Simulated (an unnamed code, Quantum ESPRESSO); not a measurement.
# H (I4/mmm): phonons by linear response, part 4 of 4

How does H (I4/mmm) vibrate, and is this structure a minimum?

Quantum ESPRESSO 7.5; DFT LDA, scalar-relativistic, plane waves, GBRV ultrasoft pseudopotentials.

So far, lowest frequency on the path (cm⁻¹): step 7 (dispersion) -203; step 11 (without ASR) -204.

### 13. The two compared: QE GBRV and the unnamed code, PseudoDojo

Worked out from the results:

* root-mean-square difference: 210.3 cm⁻¹
* largest difference: 467.4 cm⁻¹
* root-mean-square difference on the path: 227.3 cm⁻¹
* largest difference on the path: 467.3 cm⁻¹

The 12 of 75 modes that differ most. Frequencies side by side:

```
q (reciprocal lattice)  mode  QE GBRV (cm⁻¹)  unnamed, PseudoDojo (cm⁻¹)
                 0 0 0     4           208.8                      533.3
                 0 0 0     5           208.8                      533.3
              0 0 0.25     5           266.1                      558.8
              0 0 -0.5     1          -203.5                      263.9
              0 0.25 0     4           240.8                        514
              0 0.25 0     5           258.4                      550.3
           0 0.25 0.25     1          -89.34                      233.8
       0.25 0.25 -0.25     4           196.2                      495.6
        0.25 -0.5 -0.5     1          -123.9                      234.2
       0.25 -0.25 -0.5     1          -196.6                      259.5
        -0.5 -0.5 -0.5     1          -189.5                      271.8
        -0.5 -0.5 -0.5     2          -189.5                      271.8
```

The two runs side by side. Further quantities:

```
                                                                               quantity  QE GBRV  unnamed, PseudoDojo
                                                                                mean ε∞    2.041               2.039
largest Born charge in size (e; the first before, the second after the charge sum rule)        0                   0
```

At the solved wavevectors the largest difference (acoustic modes at Γ apart) is 11 % of the highest mode, but 230 % of the mode at 204i cm⁻¹ on which it sits.

### 14. Results

```yaml
space_group_after_relaxation: I4/mmm
volume_per_atom: 7.64 Å³
gap_on_the_k_mesh: 7.03 eV
highest_optical_zone_centre_mode_no_lo_to_term: 4123 cm⁻¹
lowest_optical_zone_centre_mode: 209.0 cm⁻¹
mean_high_frequency_dielectric_constant: 2.04
q_mesh: 4×4×4
lowest_mode_on_the_q_mesh_acoustic_ones_at_the_zone_centre_apart: -203.5 cm⁻¹
imaginary_modes_on_the_q_mesh: yes
largest_difference_from_dft_pseudodojo: 467.4 cm⁻¹
```

What this shows: H (I4/mmm) is unstable: a mode solved on the 4×4×4 mesh is imaginary, 204i cm⁻¹; its spectrum reaches 4182 cm⁻¹. At the LDA level the optical modes of H (I4/mmm) at the zone centre run from 209 to 4123 cm⁻¹. The second program disagrees on stability itself, so the verdict is unsettled. The most unstable solved mode lies at q = (0, 0, -0.5), on the zone boundary, so the distortion that it points to doubles the cell. QE GBRV and the unnamed code, PseudoDojo differ by 210.3 cm⁻¹ in the root mean square and by 467.4 cm⁻¹ at most, 11.2 % of the highest mode compared (acoustic modes at Γ left out; ph.x's values are those before the sum rule). These are harmonic frequencies at zero temperature: anharmonic shifts and linewidths and thermal expansion are left out. The LDA runs differ in the fit of the correlation energy, Perdew-Zunger in some and Perdew-Wang in others. The structure comes from a database and need not be the phase that is stable at ambient conditions.

Wall times in the study that this comes from, which may hold more runs than are used here (LDA, H, 2 atoms, k-mesh 8×8×8), on shared hosts:

| program | run | cutoff | q-mesh | hardware | runs | wall time |
| --- | --- | --- | --- | --- | --- | --- |
| unnamed code | DFPT phonons | 1006.8 eV | 4×4×4 | 2 threads of Arm Neoverse N1 | 1 | 54 s |

Each time is that of one step. Some steps read the files of earlier runs, which need not all be listed here.

[Host names and launcher messages were left out of these logs when they were recorded.]

[Logs are printed without paths, hosts, clocks, repeated set-up lines and the standing remarks that a program may print on its own settings, such as how far it seeks lower states.]

[Hosts, paths, dates, database ids (printed as entryN), source tags and the programs' standing remarks are cut or masked in the printed files.]
